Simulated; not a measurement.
# Formation energy and levels of the self-interstitial Si_i (6-fold void) in SiC (P6_3mc)

Charge states of Si_i (6-fold void) in SiC (P6_3mc), set against the band edges. Model: a cell of 108 host atoms with 1 Si put in.

Program: an electronic-structure code. Level of theory: place-levels on r2SCAN runs: charge-transition levels and formation energies with image-charge correction and potential alignment at the atomic sites; PAW set soft_1. Results are calculated unless marked as measured.

**Measured values to reproduce.**

“Charge spill-out and work function of few-layer graphene on SiC(0001)” (2018, arxiv:1806.04908) quotes from earlier work for SiC, 6H (bulk crystal, literature): band gap (indirect gap, experimental literature value) 3.03 eV [Literature value cited in passing in the theory part; temperature and measurement method …].

## Step 1: Set-up

The cell holds 109 atoms: 55 Si and 54 C. Cell: a = 9.236 Å, b = 9.236 Å, c = 15.108 Å, α = 90.0°, β = 90.0°, γ = 120.0°. It derives from SiC (space group P6_3mc). Nearest the centre at fractional (0.111, 0.222, 0.437): Si109 at 0.00 Å, Si5 at 2.01 Å, Si53 at 2.01 Å, Si17 at 2.01 Å, C8 at 2.01 Å, C56 at 2.01 Å, C20 at 2.01 Å, Si74 at 2.37 Å.

Known beforehand: the electronic dielectric constant, (7.09, 7.09, 7.35), and the static one, (10.43, 10.43, 10.95), computed on the host (DFPT, PBEsol, on the r2SCAN cell), and a cell off the functional's own equilibrium shifts the ionic part.

The cell's shortest repeat is 9.2 Å.

## Step 2: What was run first

A transition level is the Fermi level at which two charge states cost the same, so each charge needs its own total energy, at its own relaxed structure.

Each atom starts 0.05 Å or so off its site in a random direction: a symmetric start keeps its symmetry, and would miss off-centre moves and Jahn–Teller distortions. Forces are taken at one point at (¼, ¼, ¼). The cell holds 1 electron fewer than the neutral one, with a uniform background that keeps it neutral on the whole. The electron count is odd, so at least one spin is unpaired; this run locks the moment at 1 μB.

The sampling was tested on the host first: at the k-points planned (1x1x1 shifted 0.25 0.25 0.25) its energy lies -0.041 eV an atom from the dense-mesh value, a large miss, so this sampling is coarse for the host.

One of the inputs; charge, spin and start change from state to state.

qp1_M1.relax/input.yaml reads:

```yaml
crystal:
  lattice:
    - [3.07866498, 0.0, 0.0]
    - [-1.53933249, 2.66620208, 0.0]
    - [0.0, 0.0, 15.1078644]
  atoms:
    - { symbol: Si, position: [0.33333333, 0.66666667, 0.8329854] }
    - { symbol: Si, position: [0.66666667, 0.33333333, 0.3329854] }
    - { symbol: Si, position: [0.66666667, 0.33333333, 0.66650102] }
    - { symbol: Si, position: [0.33333333, 0.66666667, 0.16650102] }
    - { symbol: Si, position: [0.0, 0.0, 0.49972248] }
    - { symbol: Si, position: [0.0, 0.0, 0.99972248] }
    - { symbol: C, position: [0.0, 0.0, 0.87436694] }
    - { symbol: C, position: [0.0, 0.0, 0.37436694] }
    - { symbol: C, position: [0.33333333, 0.66666667, 0.70799668] }
    - { symbol: C, position: [0.66666667, 0.33333333, 0.20799668] }
    - { symbol: C, position: [0.66666667, 0.33333333, 0.54152848] }
    - { symbol: C, position: [0.33333333, 0.66666667, 0.04152848] }
  supercell: [3, 3, 1]
  defects:
    - { interstitial: { symbol: Si, position: [0.111111, 0.222222, 0.437048] } }
total_charge: 1
basis:
  ecutwfc: 500
  xc_grid: 2
hamiltonian:
  xc: r2scan
  pseudopotentials: { kind: paw, paw: { folder: soft_1 } }
kpoints:
  mp_grid: { grid: [1, 1, 1], shift: [0.25, 0.25, 0.25] }
magnetization:
  spin_polarized: true
  initial_magnetization: 1
  spin_locking: { lock_magnetization: hard }
scf:
  occupations: { method: fixed }
  max_iter: 80
output:
  forces: true
  charged_corrections:
    epsilon: [7.09, 7.09, 7.35]
    static_epsilon: [10.43, 10.43, 10.95]
relax:
  f_tol: 0.02
  max_steps: 80
  random_displacement: { amplitude: 0.05, seed: 5208 }
checkpoint:
  write: "../qp1_M1.relax.run"
  compress: false
  write_wavefunctions: true
  write_every: 100000
```

Command:

```sh
dft run input.yaml --threads 4 --pin off --max-ram 15073MiB --backend cpu --events-out ev --progress --plain --runs-dir out
```

Defect states can disperse in a cell of this size, so the energy is taken again at a 2×2×2 shifted mesh, on the relaxed structure.

The run of this state that the levels use, under r2SCAN:

qp1_M1.point/input.yaml reads:

```yaml
crystal:
  checkpoint: "../qp1_M1.relax.run"
  host: checkpoint
total_charge: 1
basis:
  ecutwfc: 500
  xc_grid: 2
hamiltonian:
  xc: r2scan
  pseudopotentials: { kind: paw, paw: { folder: soft_1 } }
kpoints:
  mp_grid: { grid: [2, 2, 2], shift: [0.5, 0.5, 0.5] }
magnetization:
  spin_polarized: true
  initial_magnetization: 1
  spin_locking: { lock_magnetization: hard }
scf:
  occupations: { method: fermi_dirac, width: 0.01 }
  max_iter: 80
output:
  forces: true
  eigenvalues: true
  charged_corrections:
    epsilon: [7.09, 7.09, 7.35]
    static_epsilon: [10.43, 10.43, 10.95]
    defect_position: [0.111111, 0.222222, 0.437048]
  eigenstates: { localisation: true }
  populations: true
  efg: {}
checkpoint:
  read: "../qp1_M1.relax.run"
  write: "../qp1_M1.point.run"
  compress: false
  write_wavefunctions: false
  write_every: 100000
```

Relaxations under r2SCAN at one point at (¼, ¼, ¼); times on 4 threads of Arm Neoverse V2, shared host:

| charge | moment (μB) | occupations | outcome | steps | largest displacement against the far atoms (Å) | time |
| --- | --- | --- | --- | --- | --- | --- |
| 0 | 0 | fixed | converged | 8 | 0.41 | 3.9 min |
| +1 | 1 | fixed | converged | 8 | 0.39 | 7.9 min |
| +2 | 0 | fixed | converged | 8 | 0.36 | 3.6 min |
| +3 | 1 | fixed | converged | 7 | 0.36 | 8.8 min |
| +4 | 0 | fixed | converged | 10 | 0.27 | 4.7 min |
| 0 | 2 | fixed | converged | 7 | 0.44 | 8.3 min |

Single points under r2SCAN at a 2×2×2 shifted mesh; times on 4 threads of Arm Neoverse V2, shared host:

| charge | moment (μB) | occupations | outcome | time |
| --- | --- | --- | --- | --- |
| 0 | 0 | fermi-dirac | converged | 3.5 min |
| +1 | 1 | fermi-dirac | converged | 7.8 min |
| +2 | 0 | fermi-dirac | converged | 3.1 min |
| +3 | 1 | fermi-dirac | converged | 8.1 min |
| +4 | 0 | fermi-dirac | converged | 3.2 min |
| 0 | 2 | fermi-dirac | converged | 8.9 min |

Distances (Å) from Si109 to the nearest atoms after relaxation with r2SCAN:

```
charge  moment (μB)      1.      2.      3.       4.       5.       6.
     0            0  C 1.85  C 1.86  C 1.87  Si 2.31  Si 2.31  Si 2.32
     0            2  C 1.86  C 1.86  C 1.86  Si 2.32  Si 2.33  Si 2.33
    +1            1  C 1.86  C 1.86  C 1.87  Si 2.31  Si 2.31  Si 2.31
    +2            0  C 1.87  C 1.87  C 1.87  Si 2.31  Si 2.31  Si 2.31
    +3            1  C 1.84  C 1.84  C 1.84  Si 2.35  Si 2.35  Si 2.36
    +4            0  C 1.84  C 1.84  C 1.84  Si 2.33  Si 2.34  Si 2.35
```

## Step 3: place-levels, r2SCAN

A charged cell interacts with its images and the background, and its potential has another zero than the host's. place-levels removes the first by a point-charge model, screened by the static dielectric constant since the ions have relaxed around the charge, and the second by comparing potentials at atoms far from the defect.

The host is a run of the defect-free crystal in the same cutoffs, grids and k-points, so that basis and sampling errors cancel in part in the differences. The host is run in a cell of 12 atoms on a matching mesh. Its band edges are searched through the zone by a band path, so the gap is smaller than, or equal to, that on the mesh. Chemical potentials are energies per atom of Si (diamond), run with the same functional and cutoff.

levels.point.yaml reads:

```yaml
host:
  run: host.point.run
states: [q0.point.run, qp1_M1.point.run, qp2.point.run, qp3_M1.point.run, qp4.point.run, q0_M2.point.run]
geometry_from:
  q0.point.run: q0.relax.run
  qp1_M1.point.run: qp1_M1.relax.run
  qp2.point.run: qp2.relax.run
  qp3_M1.point.run: qp3_M1.relax.run
  qp4.point.run: qp4.relax.run
  q0_M2.point.run: q0_M2.relax.run
  host.point.run: host.relax.run
chemical_potentials:
  Si:
    energy: -639.06578
    dataset: <sha256 of the dataset>
epsilon: [7.09, 7.09, 7.35]
static_epsilon: [10.43, 10.43, 10.95]
vertical:
  - { from: qp1_M1.point.run, to: qp1_M1.point_neutral.run }
  - { from: qp2.point.run, to: qp2.point_neutral.run }
  - { from: qp3_M1.point.run, to: qp3_M1.point_neutral.run }
  - { from: qp4.point.run, to: qp4.point_neutral.run }
```

Command:

```sh
dft place-levels levels.point.yaml -- --threads 4 --pin off --max-ram 15073MiB
```

Numbers of over 12 decimals in the logs are rounded to 6 here.

The program printed:

```text
[... repeated set-up lines and file paths are left out, and long positions are rounded to six places ...]
(+4/+3) 0.194 eV beneath the valence edge (-0.400 eV without the band-filling correction), in the valence band
(+3/+2) 0.458 eV above the valence edge, 1.911 eV under the conduction edge
(+2/+1) 1.996 eV above the valence edge, 0.372 eV under the conduction edge
(+1/0) 2.317 eV above the valence edge, 0.051 eV under the conduction edge
formation energy of charge +4: +5.683 eV with the Fermi level at the valence edge
formation energy of charge +3: +5.488 eV with the Fermi level at the valence edge
formation energy of charge +2: +5.946 eV with the Fermi level at the valence edge
formation energy of charge +1: +7.942 eV with the Fermi level at the valence edge
formation energy of charge 0: +10.260 eV with the Fermi level at the valence edge
vertical +1 to 0: no energy, since no alignment is typed
  the change from vertical[0].from (qp1_M1.point.run) to vertical[0].to (qp1_M1.point_neutral.run): by its potential at epsilon [7.09, 7.09, 7.35] it stands at 0.060 0.272 0.252, with an rms radius of about 5.3 Å (3.1 3.2 2.9 Å across the planes of the cell's [...]
vertical +2 to 0: no energy, since no alignment is typed
  the change from vertical[1].from (qp2.point.run) to vertical[1].to (qp2.point_neutral.run): by its potential at epsilon [7.09, 7.09, 7.35] it stands at 0.056 0.277 0.270, with an rms radius of about 5.3 Å (3.1 3.1 3.0 Å across the planes of the cell's [...]
vertical +3 to 0: no energy, since no alignment is typed
  the change from vertical[2].from (qp3_M1.point.run) to vertical[2].to (qp3_M1.point_neutral.run): by its potential at epsilon [7.09, 7.09, 7.35] it stands at 0.062 0.272 0.371, with an rms radius of about 4.6 Å (2.4 2.4 3.1 Å across the planes of the cell's [...]
vertical +4 to 0: no energy, since no alignment is typed
  the change from vertical[3].from (qp4.point.run) to vertical[3].to (qp4.point_neutral.run): by its potential at epsilon [7.09, 7.09, 7.35] it stands at 0.060 0.273 0.424, with an rms radius of about 4.3 Å (2.2 2.2 3.0 Å across the planes of the cell's [...]
  edges by r2scan, gap 2.368 eV; the host is sampled to repeats of 18.47 Å
  the defect's cells are sampled to repeats of 18.47 Å, like sampling
  charge +4: -48802.8463 eV with its correction of +3.162 eV, at epsilon [10.43, 10.43, 10.95], aligned at sites: +0.1244 eV, mean over 76 atomic sites at or beyond 4.62 Å from the defect at [0.1111, 0.2222, 0.4370], with +0.000020 for the charge's moments [...]
  charge +3: -48793.8126 eV with its correction of +1.930 eV, at epsilon [10.43, 10.43, 10.95], aligned at sites: +0.1438 eV, mean over 76 atomic sites at or beyond 4.62 Å from the defect at [0.1111, 0.2222, 0.4370], with +0.000047 for the charge's moments [...]
  charge +2: -48783.9207 eV with its correction of +0.959 eV, at epsilon [10.43, 10.43, 10.95], aligned at sites: +0.1579 eV, mean over 76 atomic sites at or beyond 4.62 Å from the defect at [0.1111, 0.2222, 0.4370], with +0.000062 for the charge's moments [...]
  charge +1: -48772.4904 eV with its correction of +0.371 eV, at epsilon [10.43, 10.43, 10.95], aligned at sites: +0.2047 eV, mean over 76 atomic sites at or beyond 4.62 Å from the defect at [0.1111, 0.2222, 0.4370], with +0.000031 for the charge's moments [...]
  charge 0: +0.000 eV for its dipole among its images, +0.000 omitted
  charge 0: states[5] (q0_M2.point.run) stands 0.163 eV higher, with a moment of 2.00 μB against 0.00
  states[5] (q0_M2.point.run): levels filled in part (TS 0.001 eV): its energy is of no whole electron's
  of states[4] (qp4.point.run): it parts from the run at its places by a charge that spreads by about 2.2 Å along one vector (1.4 Å or more is wide), by its potential at epsilon [7.09, 7.09, 7.35], taken for that of held ions (one typed too small widens it), [...]
  of states[3] (qp3_M1.point.run): it parts from the run at its places by a charge that spreads by about 2.4 Å along one vector (1.4 Å or more is wide), by its potential at epsilon [7.09, 7.09, 7.35], taken for that of held ions (one typed too small widens [...]
  of states[2] (qp2.point.run): it parts from the run at its places by a charge that spreads by about 3.1 Å along one vector (1.4 Å or more is wide), by its potential at epsilon [7.09, 7.09, 7.35], taken for that of held ions (one typed too small widens it), [...]
  of states[1] (qp1_M1.point.run): how wide its charge is, is not read beside other atoms or cores, and a band state would take no correction. [...]
  of states[0] (q0.point.run): its alignment with the host at atomic sites is doubtful: the mean over the far sites moves by -0.1673 eV from their farther parts to their nearer, more than 0.05 eV. [...]
  of states[5] (q0_M2.point.run): its alignment with the host at atomic sites is doubtful: the mean over the far sites moves by -0.1489 eV from their farther parts to their nearer, more than 0.05 eV. [...]
  of vertical[0].from (qp1_M1.point.run): its sublattices stand up to 0.0467 Å off the host's, which by the two runs' forces adds about +0.03 eV to its energy against the host's, and moves the band edges: relax the crystal first, and build the cells on it; [...]
  vertical[0].to (qp1_M1.point_neutral.run): levels filled in part (TS 0.002 eV): its energy is of no whole electron's
  of vertical[1].from (qp2.point.run): its sublattices stand up to 0.0450 Å off the host's, which by the two runs' forces adds about +0.01 eV to its energy against the host's, and moves the band edges: relax the crystal first, and build the cells on it; [...]
  vertical[1].to (qp2.point_neutral.run): levels filled in part (TS 0.008 eV): its energy is of no whole electron's
  of vertical[2].from (qp3_M1.point.run): its sublattices stand up to 0.0495 Å off the host's, which by the two runs' forces adds about +0.01 eV to its energy against the host's, and moves the band edges: relax the crystal first, and build the cells on it; [...]
  vertical[2].to (qp3_M1.point_neutral.run): levels filled in part (TS 0.008 eV): its energy is of no whole electron's
  of vertical[3].from (qp4.point.run): it parts from the run at its places by a charge that spreads by about 2.2 Å along one vector (1.4 Å or more is wide), by its potential at epsilon [7.09, 7.09, 7.35], taken for that of held ions (one typed too small [...]
  vertical[3].to (qp4.point_neutral.run): levels filled in part (TS 0.005 eV): its energy is of no whole electron's
```

The job ended after 0.71 s (4 threads of Arm Neoverse V2, shared host).

Under r2SCAN the gap is 2.37 eV, (+4/+3) -0.19 (outside the gap) (with band filling), (+3/+2) 0.46, (+2/+1) 2.00, (+1/0) 2.32 eV.

Levels between the charges placed, in eV above the valence top:

|  | gap (eV) | (+4/+3) | (+3/+2) | (+2/+1) | (+1/0) |
| --- | --- | --- | --- | --- | --- |
| r2SCAN | 2.37 | -0.19 | 0.46 | 2.00 | 2.32 |

Corrections by state:

| charge | moment (μB) | image terms and alignment (eV) | band filling (eV) | ε used | over the lowest of its charge, as the program ranks them, band filling apart (eV) |
| --- | --- | --- | --- | --- | --- |
| +4 | 0.0 | 3.162 | -0.206 | principal values (10.43, 10.43, 10.95) | 0.000 |
| +3 | 1.0 | 1.930 | - | principal values (10.43, 10.43, 10.95) | 0.000 |
| +2 | 0.0 | 0.959 | - | principal values (10.43, 10.43, 10.95) | 0.000 |
| +1 | 1.0 | 0.371 | - | principal values (10.43, 10.43, 10.95) | 0.000 |
| 0 | 0.0 | 0.000 | - | - | 0.000 |
| 0 | 2.0 | 0.000 | - | - | 0.163 |

The charged structures listed were also run neutral, and place-levels reads from each pair, by the potential or the spins, how wide the charge is by which they differ; that can be the carrier of either run.

```
charge  rms radius (Å)  spread where it is widest against the cell (Å)  wide from (Å)  reading
    +4             4.3                                            2.20           1.39     wide
    +3             4.6                                            2.36           1.39     wide
    +2             5.3                                            3.09           1.39     wide
    +1             5.3                                            3.17           1.39     wide
```

The neutral runs of these pairs need not share the spin of the lowest neutral state, and very wide values only mean spread over the cell.

From the program's caveats on the states, each cut to its opening words:

- charge +4: it parts from the run at its places by a charge that spreads by about 2.2 Å along one vector (1.4 Å or more is wide), by its potential at epsilon [7.09, 7.09, [...]
- charge +4: a band-filling correction moves a carrier to the host's band edge, which changes its energy by -0.206 eV
- charge +3 (1 μB): it parts from the run at its places by a charge that spreads by about 2.4 Å along one vector (1.4 Å or more is wide), by its potential at epsilon [7.09, 7.09, [...]
- charge +3 (1 μB): its sublattices stand up to 0.0495 Å off the host's, which by the two runs' forces adds about +0.01 eV to its energy against the host's, and moves the band [...]
- charge +3 (1 μB), +1 (1 μB), 0 (2 μB): flagged: stability check not made
- charge +2: it parts from the run at its places by a charge that spreads by about 3.1 Å along one vector (1.4 Å or more is wide), by its potential at epsilon [7.09, 7.09, [...]
- charge +2: its sublattices stand up to 0.0450 Å off the host's, which by the two runs' forces adds about +0.01 eV to its energy against the host's, and moves the band [...]
- charge +1 (1 μB): how wide its charge is, is not read beside other atoms or cores, and a band state would take no correction
- charge +1 (1 μB): its alignment with the host at atomic sites is doubtful: the mean over the far sites moves by -0.0972 eV from their farther parts to their nearer, more than [...]
- charge +1 (1 μB): the host's ions (past the first shell or, of a walk that freed a part, those that it held) aren't shown at rest: they stand up to 0.064 Å off their sites, 3.95 [...]
- charge +1 (1 μB): its sublattices stand up to 0.0467 Å off the host's, which by the two runs' forces adds about +0.03 eV to its energy against the host's, and moves the band [...]
- charge +1 (1 μB): its moments are held at its close (magnetization.spin_locking), by a field of 0.042 eV a Bohr magneton, and its energy and levels are of the state that this [...]
- charge 0: its alignment with the host at atomic sites is doubtful: the mean over the far sites moves by -0.1673 eV from their farther parts to their nearer, more than [...]
- charge 0: its sublattices stand up to 0.0578 Å off the host's, which by the two runs' forces adds about +0.05 eV to its energy against the host's, and moves the band [...]

The host's formation energy from the elements is -0.356 eV per atom; it sets how far the chemical potentials can move.

Limit set by the element alone; other compounds of these elements are not counted. Chemical potentials from the elements' reference states: C 0.00 eV, Si -0.71 eV. Formation energy by charge state (C-rich; gap 2.37 eV):

```csv
charge,at valence top (eV),at conduction bottom (eV),correction included (eV)
+4,6.40,15.87,2.96
+3,6.20,13.31,1.93
+2,6.66,11.40,0.96
+1,8.66,11.02,0.37
0,10.97,10.97,0.00
```

```csv
Fermi level (eV),lowest formation energy (eV)
0.00,6.20
0.22,6.85
0.43,7.49
0.65,7.95
0.86,8.38
1.08,8.81
1.29,9.24
1.51,9.67
1.72,10.11
1.94,10.54
2.15,10.81
2.37,10.97
```

Limit set by the element alone; other compounds of these elements are not counted. Chemical potentials from the elements' reference states: Si 0.00 eV, C -0.71 eV. Formation energies (Si-rich), with the Fermi level at the valence top and at the conduction bottom (gap 2.37 eV):

```csv
charge,at valence top (eV),at conduction bottom (eV),correction included (eV)
+4,5.68,15.16,2.96
+3,5.49,12.59,1.93
+2,5.95,10.68,0.96
+1,7.94,10.31,0.37
0,10.26,10.26,0.00
```

(Fermi level (eV), lowest formation energy (eV)): (0.00, 5.49), (0.22, 6.13), (0.43, 6.78), (0.65, 7.24), (0.86, 7.67), (1.08, 8.10), (1.29, 8.53), (1.51, 8.96), (1.72, 9.39), (1.94, 9.82), (2.15, 10.10), (2.37, 10.26)

(Part 1 of 2 ends here.)

[Logs are printed without paths, hosts, clocks, repeated set-up lines and the standing remarks that a program may print on its own settings, such as how far it seeks lower states.]

[Hosts, paths, dates, database ids (printed as entryN), source tags and the programs' standing remarks are cut or masked in the printed files.]

[Where a table of states has a column of steps, it counts the stored structures, which are thinned; the runs took as many ionic steps or more.]

[A defect's name tells the site on which it was built; relaxed atoms can leave that site.]

[For some hosts the program warned that the k-mesh of the response run may be too coarse for force constants and the static dielectric constant; such warnings are not shown here.]
